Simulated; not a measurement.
# Ag2S (P2_1/c): spin-orbit coupling beyond the local functionals

Aim: the spin-orbit change of the gap of Ag2S (P2_1/c).

Main program and level: unnamed code; density functionals with and without spin-orbit coupling, plane waves, PAW.

### Step 1. The starting structure

It takes space group P2_1/c (No. 14, monoclinic). Conventional cell: a = 4.231 Å, b = 6.930 Å, c = 8.290 Å, α = 90.00°, β = 110.70°, γ = 90.00°. Nearest to Ag lie 3 S at 2.48 to 3.03 Å. Nearest to Ag lie 4 S at 2.55 to 2.99 Å. S has 7 Ag at 2.48 to 3.03 Å nearest. Farther neighbours and most contacts between anions are not listed.

The cell and positions come from the Crystallography Open Database and are kept as given unless a step says otherwise. The default PAW set here is soft_2. Its files were made with PBE.

### Step 2. HSE06, 4×2×2 mesh

This step: DFT, HSE06, plane waves, PAW.

Contents of input.yaml:

```yaml
crystal:
  lattice:
    - [4.231, 0.0, 0.0]
    - [0.0, 6.93, 0.0]
    - [-2.9302236439, 0.0, 7.7552644279]
  atoms:
    - { symbol: Ag, position: [0.4562, 0.9831, 0.6925] }
    - { symbol: Ag, position: [0.5438, 0.4831, 0.8075] }
    - { symbol: Ag, position: [0.5438, 0.0169, 0.3075] }
    - { symbol: Ag, position: [0.4562, 0.5169, 0.1925] }
    - { symbol: Ag, position: [0.8535, 0.6787, 0.5638] }
    - { symbol: Ag, position: [0.1465, 0.1787, 0.9362] }
    - { symbol: Ag, position: [0.1465, 0.3213, 0.4362] }
    - { symbol: Ag, position: [0.8535, 0.8213, 0.0638] }
    - { symbol: S, position: [0.2388, 0.762, 0.8694] }
    - { symbol: S, position: [0.7612, 0.262, 0.6306] }
    - { symbol: S, position: [0.7612, 0.238, 0.1306] }
    - { symbol: S, position: [0.2388, 0.738, 0.3694] }
kpoints:
  mp_grid: { grid: [4, 2, 2] }
  band_path:
    path:
      - [0.0, 0.0, 0.0]
      - [0.0, 0.5, 0.0]
      - [0.0, 0.5, 0.5]
      - [0.0, 0.0, 0.5]
      - [-0.5, 0.0, 0.5]
      - [-0.5, 0.5, 0.5]
      - [-0.5, 0.5, 0.0]
      - [-0.5, 0.0, 0.0]
      - [-0.1, 0.0, 0.0]
    npoints: 1
hamiltonian:
  xc: hse06
scf:
  occupations: { method: fixed }
  n_extra_bands: 8
output:
  eigenvalues: true
  write_density: true
  write_potential: true
  elf: true
  volumetric_format: npy
```

The run is started by

```
dft run input.yaml --threads 3 --pin off --max-ram 92160MiB --backend cuda --events-out ev --progress --plain --runs-dir out --devices 1 --max-vram 13GiB
```

Numbers of over 12 decimals in the logs are rounded to 6 here.

The log of the run:

```text
scf.n_extra_bands = 8 over 88 filled bands (N_el = 176.0): the run solves 96 bands
GPUs: using 1 of 1 available (devices: 1).
Engine: dft, x86_64-unknown-linux-gnu
Pseudopotentials: kind: paw
Pseudopotential: Ag, paw, valence charge 19, recommended cutoff 420 eV (normal), Ag.paw
Pseudopotential: S, paw, valence charge 6, recommended cutoff 420 eV (normal), S.paw
Functional definition: HSE06
  parameter a = 0.25
  parameter omega = 0.11/bohr
  exchange = pbe_x - a*pbe_x_sr(omega) + a*exact_x_sr(omega)
  correlation = pbe_c
davidson cushion auto → on  (no smearing: the cushion is to keep the highest requested band from converging to the state above it; pin scf.eigensolver.cushion to override)
device memory: the entry about to start is reckoned to put 4.5 GiB on a device that reports 39.6 GiB free (of which the cap on the GPU budget leaves the run 13.0 GiB)
GPU FFT provider: cuFFT
GPU libraries: cuBLAS 13.8.2, cuFFT 12.4.0, cuSOLVER 12.3.4
Crystal: 12 atoms, lattice volume = 227.391 Å³
Basis set: ecut = 420 eV, 4439 PW (Γ)
Bands: 96, of which v1, the nominal top of the filled ones, is band 88 counted from 1 (87 counted from 0)
Symmetry: 4 space group operations
Space group: P21/c (ITA 14), of the structure as read, at distance tolerance 6.1e-5 Å
k-points: 12 of 16
Non-local potential: Ag, projectors of the file, l = 0: 3, l = 1: 2, l = 2: 2, l = 3: 1
Non-local potential: S, projectors of the file, l = 0: 2, l = 1: 2, l = 2: 2
PAW form: soft (Blöchl's): semilocal exchange-correlation on the pseudo side does not see the compensation charge
PAW frozen core: Ag, regenerated for the run's functional, and the local potential with it (the file was generated under x = pbe(κ = 0.804, μ = 0.219515), c = pbe(β = 0.066725))
PAW frozen core: S, regenerated for the run's functional, and the local potential with it (the file was generated under x = pbe(κ = 0.804, μ = 0.219515), c = pbe(β = 0.066725))
PAW one-centre angular grid: Ag, 590 points (default); XC on 96 Gauss nodes
PAW one-centre angular grid: S, 110 points (default); XC on 64 Gauss nodes
Initial density: superposition of atomic densities (neutral atoms: chi_scale 0, normalization atom), corrected by the library's trained network
Initial wavefunctions: pseudopotential atomic-orbital guess
GPU buffer pool allocated for 86400 grid points (all kernels)
GPU transforms: local potential and band sums: pruned to the plane-wave sphere, on 30×48×60
Functional: x = pbe(κ = 0.804, μ = 0.219515), c = pbe(β = 0.066725), warm-up for x = pbe(κ = 0.804, μ = 0.219515) + 0.25 (exact − pbe) at short range (hse, ω = 0.207870 Å⁻¹), c = pbe(β = 0.066725); HSE06 as pw.x's `hse` composes it (authors' and Libxc's form: `xc: wpbeh`)
[...]
Frozen-core exchange: fock
SCF iter   1: F=—  HF=-64361.762062 eV  |F-HF|=—  |Δ(HF+E_count)|=         —  Δρ=7.75e-5  dr2=1.11e-5  ethr=5.15e-7  ⟨swp⟩=3.4  Hψ=2953  notcnv=0
preconditioner: auto → none  [insulator: Δε(μ)=1.296 eV  Ē_g=8.997 eV  n_scr=72 (ndim 8)  ℏωp=26.1 eV  f_vac=0.004]
iter 2 solved again at ethr=2.22e-10 eV; its pass at ethr=5.01e-9 eV (dr2=3.91e-7 eV) is discarded
SCF iter   2: F=—  HF=-64361.762060 eV  |F-HF|=—  |Δ(HF+E_count)|=   2.42e-6  Δρ=2.27e-5  dr2=6.67e-7  ethr=2.22e-10  ⟨swp⟩=2.2  Hψ=5750  notcnv=0
SCF iter   3: F=—  HF=-64361.762062 eV  |F-HF|=—  |Δ(HF+E_count)|=   2.22e-6  Δρ=1.43e-5  dr2=4.06e-7  ethr=2.22e-10  ⟨swp⟩=5.3  Hψ=3544  notcnv=0  defer=5
SCF iter   4: F=-64361.762062 eV  HF=-64361.762062 eV  |F-HF|=1.45e-8  |Δ(HF+E_count)|=   9.60e-8  Δρ=2.61e-6  dr2=2.47e-8  ethr=2.20e-10  ⟨swp⟩=3.0  Hψ=3246  notcnv=0
SCF 3 converged in 4 iterations: F = -64361.762062 eV  dr2 = 2.47e-8
hybrid outer 2: dexx = +3.597e-6 eV, tail = 1.81e-7 eV, Δε = 1.84e-3 eV (about 6.15e-5 eV left of the loop's levels)
device memory: the entry about to start is reckoned to put 1.6 GiB on a device that reports 36.1 GiB free (of which the cap on the GPU budget leaves the run 13.0 GiB)
NSCF: frozen V_eff on 9 k-points
hybrid SCF converged: 2 outer / 10 inner (+5 warm-up), last move |dexx| = 3.60e-6 eV, tail = 1.81e-7 eV
Stability not checked: this state was not tested for a lower state beside it, because the functional holds exact exchange (a hybrid, or Hartree-Fock), whose exchange loop this test does not read (fock_operator; see scf.lower_state_search)
Free energy (F): -64361.762063 eV
Frozen-core exchange: fock
Harris-Foulkes:  -64361.762063 eV  (|F-HF|=1.45e-8)
Internal energy: -64361.762063 eV  (E = F + TS)
E sigma→0 (E₀):  -64361.762063 eV
Fermi energy:    11.348740 eV
--- Per-component energies (eV) ---
  E_band       = -2839.047543
  E_kinetic    = 4659.107512
  E_local      = -22279.601564  (includes V_loc(G=0)·N_el)
  E_nonlocal   = 778.860188
  E_hartree    = 10014.738911
  E_xc         = -1487.172365
  E_vxc        = -1761.330232  (∫ρ·V_xc dr)
  E_exx        = -685.658763  (= α·E_x^exact, valence–valence)
  E_paw        = -33355.297306  (= ΣΔE_a)
  E_vpaw       = -2894.258421  (= ΣTr[D̂ρ^β])
  E_aug_tail   = 0.002523  (compensation charges beyond the density's cutoff)
  E_ewald      = -22001.737038
  E_core_change = -5.004160  (= ΣΔE_core)
  E_smearing   = -0.000000  (= −TS)
  E_closure    = -0.000000  (closes the sum)
  Σ components = -64361.762063   (vs F -64361.762063, Δ=7.28e-12)
--- Band table (eV; the first three rows and the last of 12) ---
  k-point 0: bands = [... 84 lower, 10.6180, 10.6915, 11.2354, 11.3487, 12.6444, 13.3736, 14.8367, 15.4178, ... 4 higher]
  k-point 1: bands = [... 84 lower, 10.6332, 10.6332, 11.0401, 11.0401, 13.8510, 13.8510, 14.8935, 14.8935, ... 4 higher]
  k-point 2: bands = [... 84 lower, 10.8134, 10.8134, 11.2788, 11.2788, 13.5572, 13.5572, 13.9093, 13.9093, ... 4 higher]
  k-point 11: bands = [... 84 lower, 10.5926, 10.5926, 10.6968, 10.6968, 14.7602, 14.7602, 15.3529, 15.3529, ... 4 higher]
```

Elapsed: 37 s, on 1 × NVIDIA H100 80GB HBM3 (shared by 6 runs) with 3 threads of AMD EPYC 7R13 (Zen 3), shared host; peak memory 1.6 GiB; 56 s of CPU time.

The column dr2 measures how far the density is from self-consistency, as an energy; F and HF (Harris–Foulkes) agree once it is small.

Numbers from this step:

```yaml
gap: 1.279 eV
valence_top_at: k = (-0.100, 0.000, 0.000)
conduction_bottom_at: Γ
least_direct_gap: 1.296 eV
exact_exchange_fraction: 0.25
```

The gap is indirect, with the least direct gap 0.016 eV higher.

### Step 3. HSE06+SOC, 4×2×2 mesh

Spin-orbit coupling can split or shift the edges; a non-collinear run measures by how much.

This step: DFT, HSE06 with spin-orbit coupling, plane waves, PAW.

Edit input.yaml of step 2 so:

```diff
@@ -35,4 +35,7 @@
 scf:
-  occupations: { method: fixed }
-  n_extra_bands: 8
+  occupations: { method: fermi_dirac, width: 0.02 }
+  n_extra_bands: 16
+magnetization:
+  noncollinear: true
+  spin_orbit: true
 output:
```

The log of the run:

```text
[...]
GPUs: using 1 of 1 available (devices: 1).
[...]
non-collinear run that drives no moment, with spin-orbit: no starting moment large enough to seed its density (crystal.atoms[].spin), no starting occupations that ask for one, no magnetisation constraint and no magnetic field, so the semilocal B_xc is pinned to zero
[...]
GPU FFT provider: cuFFT
GPU libraries: cuBLAS 13.8.2, cuFFT 12.4.0, cuSOLVER 12.3.4
Crystal: 12 atoms, lattice volume = 227.391 Å³
Basis set: ecut = 420 eV, 4439 PW (Γ)
Bands: 192, of which v1, the nominal top of the filled ones, is band 176 counted from 1 (175 counted from 0)
Symmetry: 4 space group operations + 4 with time reversal
[...]
k-points: 12 of 16
Projection manifold: j_resolved (fully-relativistic pseudo-atomic orbitals)
[...]
GPU buffer pool allocated for 86400 grid points (all kernels)
[...]
SCF iter   6: F=-64351.589540 eV  HF=-64351.589549 eV  |F-HF|=8.48e-6  |Δ(HF+E_count)|=   5.34e-5  Δρ=1.84e-4  dr2=3.60e-5  dr2_m=0.00e0 (ungated)  ethr=2.03e-7  |M|=0.00e0 ∫|m|=0.00e0 μB  |m|>n=0.0e0 m-floor=0.0e0 τ_xc=0.0e0  ⟨swp⟩=3.2  Hψ=5661  notcnv=0
SCF 1 stopped early in 6 iterations: F = -64351.589540 eV  dr2 = 3.60e-5
[...]
GPU FFT provider: cuFFT
GPU libraries: cuBLAS 13.8.2, cuFFT 12.4.0, cuSOLVER 12.3.4
Projection manifold: j_resolved (fully-relativistic pseudo-atomic orbitals)
[...]
GPU buffer pool allocated for 86400 grid points (all kernels)
[...]
Frozen-core exchange: fock
SCF iter   1: F=—  HF=-64354.024285 eV  |F-HF|=—  |Δ(HF+E_count)|=         —  Δρ=1.24e-2  dr2=4.12e-1  dr2_m=0.00e0 (ungated)  ethr=2.05e-7  |M|=0.00e0 ∫|m|=0.00e0 μB  |m|>n=0.0e0 m-floor=0.0e0 τ_xc=0.0e0  β_m=0.30  ⟨swp⟩=7.0  Hψ=11044  notcnv=0
[...]
SCF iter   6: F=-64353.980211 eV  HF=-64353.980220 eV  |F-HF|=9.66e-6  |Δ(HF+E_count)|=   6.35e-5  Δρ=8.08e-5  dr2=3.01e-5  dr2_m=0.00e0 (ungated)  ethr=1.32e-7  |M|=0.00e0 ∫|m|=0.00e0 μB  |m|>n=0.0e0 m-floor=0.0e0 τ_xc=0.0e0  ⟨swp⟩=3.0  Hψ=5666  notcnv=0
SCF 2 stopped early in 6 iterations: F = -64353.980211 eV  dr2 = 3.01e-5
[...]
hybrid outer 1: dexx = +8.856e-2 eV, tail = 1.97e-4 eV
GPU FFT provider: cuFFT
GPU libraries: cuBLAS 13.8.2, cuFFT 12.4.0, cuSOLVER 12.3.4
Projection manifold: j_resolved (fully-relativistic pseudo-atomic orbitals)
GPU buffer pool allocated for 86400 grid points (all kernels)
[...]
Frozen-core exchange: fock
SCF iter   1: F=—  HF=-64353.980491 eV  |F-HF|=—  |Δ(HF+E_count)|=         —  Δρ=7.95e-5  dr2=9.30e-6  dr2_m=0.00e0 (ungated)  ethr=5.59e-7  |M|=0.00e0 ∫|m|=0.00e0 μB  |m|>n=0.0e0 m-floor=0.0e0 τ_xc=0.0e0  β_m=0.30  ⟨swp⟩=5.8  Hψ=5670  notcnv=0
[...]
SCF iter   4: F=-64353.980491 eV  HF=-64353.980491 eV  |F-HF|=1.55e-8  |Δ(HF+E_count)|=   8.19e-8  Δρ=4.73e-6  dr2=4.52e-8  dr2_m=0.00e0 (ungated)  ethr=2.19e-11  |M|=0.00e0 ∫|m|=0.00e0 μB  |m|>n=0.0e0 m-floor=0.0e0 τ_xc=0.0e0  ⟨swp⟩=3.0  Hψ=10186  notcnv=0
SCF 3 converged in 4 iterations: F = -64353.980491 eV  dr2 = 4.52e-8
[...]
NSCF: frozen V_eff on 9 k-points
[...]
Magnetization: |M| = 0.0000 μB,  M = (+0.0000, +0.0000, +0.0000) μB
Absolute magnetization: 0.0000 μB (∫|m|)
  site 0: m = (+0.0000, +0.0000, +0.0000) μB, |m| = 0.0000 μB  (R = 1.02 Å)
  site 1: m = (+0.0000, +0.0000, +0.0000) μB, |m| = 0.0000 μB  (R = 1.02 Å)
  site 2: m = (+0.0000, +0.0000, +0.0000) μB, |m| = 0.0000 μB  (R = 1.02 Å)
  site 3: m = (+0.0000, +0.0000, +0.0000) μB, |m| = 0.0000 μB  (R = 1.02 Å)
  site 4: m = (+0.0000, +0.0000, +0.0000) μB, |m| = 0.0000 μB  (R = 1.05 Å)
  site 5: m = (+0.0000, +0.0000, +0.0000) μB, |m| = 0.0000 μB  (R = 1.05 Å)
  site 6: m = (+0.0000, +0.0000, +0.0000) μB, |m| = 0.0000 μB  (R = 1.05 Å)
  site 7: m = (+0.0000, +0.0000, +0.0000) μB, |m| = 0.0000 μB  (R = 1.05 Å)
  site 8: m = (+0.0000, +0.0000, +0.0000) μB, |m| = 0.0000 μB  (R = 1.02 Å)
  site 9: m = (+0.0000, +0.0000, +0.0000) μB, |m| = 0.0000 μB  (R = 1.02 Å)
  site 10: m = (+0.0000, +0.0000, +0.0000) μB, |m| = 0.0000 μB  (R = 1.02 Å)
  site 11: m = (+0.0000, +0.0000, +0.0000) μB, |m| = 0.0000 μB  (R = 1.02 Å)
Free energy (F): -64353.980492 eV
Frozen-core exchange: fock
[...]
Internal energy: -64353.980492 eV  (E = F + TS)
E sigma→0 (E₀):  -64353.980492 eV
Fermi energy:    12.016803 eV
[...]
--- Band table (eV; the first three rows and the last of 12) ---
  k-point 0: bands = [... 172 lower, 11.2417, 11.2417, 11.3671, 11.3671, 12.6542, 12.6542, 13.3737, 13.3737, ... 12 higher]
  k-point 1: bands = [... 172 lower, 11.0548, 11.0548, 11.0548, 11.0548, 13.8527, 13.8527, 13.8527, 13.8527, ... 12 higher]
  k-point 2: bands = [... 172 lower, 11.2899, 11.2899, 11.2899, 11.2899, 13.5567, 13.5567, 13.5567, 13.5567, ... 12 higher]
  k-point 11: bands = [... 172 lower, 10.7114, 10.7114, 10.7145, 10.7145, 14.7533, 14.7533, 14.7617, 14.7617, ... 12 higher]
```

The job ended after 2.5 min (1 × NVIDIA H100 80GB HBM3 (shared by 6 runs) with 3 threads; peak memory 3 GiB; 5.2 min of CPU time).

Numbers from this step:

| Quantity | Value |
| --- | --- |
| gap | 1.276 eV |
| valence top at | k = (-0.100, 0.000, 0.000) |
| conduction bottom at | Γ |
| least direct gap | 1.287 eV |
| exact-exchange fraction | 0.25 |

The gap is that of HSE06.

### Step 4. Together

Times are wall times on 1 × NVIDIA H100 80GB HBM3 (shared by 6 runs) with 3 threads of AMD EPYC 7R13 (Zen 3), shared host, good to a factor of about two.

```
level  gap (eV)  with coupling (eV)  change (eV)  time  with coupling
HSE06      1.28                1.28       −0.004  37 s        2.5 min
```

### Step 5. Outcome

| Property | Result |
| --- | --- |
| HSE06 | 1.28 eV |
| HSE06+SOC | 1.28 eV |

Spin-orbit coupling changes the gap by −0.004 eV and the least direct gap by −0.01 eV.

[Paths, hosts, dates, memory and timing lines, banners, echoed tables and standing remarks are left out of the program output.]

[Logs are printed without paths, hosts, clocks, repeated set-up lines and the standing remarks that a program may print on its own settings, such as how far it seeks lower states.]

[Runs of the session that timed out or met a known fault of the program may be left out.]

[Cells called generated may have been cut or substituted from an entry of the Crystallography Open Database or the Materials Project.]

[Hosts, paths, dates, database ids (printed as entryN), source tags and the programs' standing remarks are cut or masked in the printed files.]
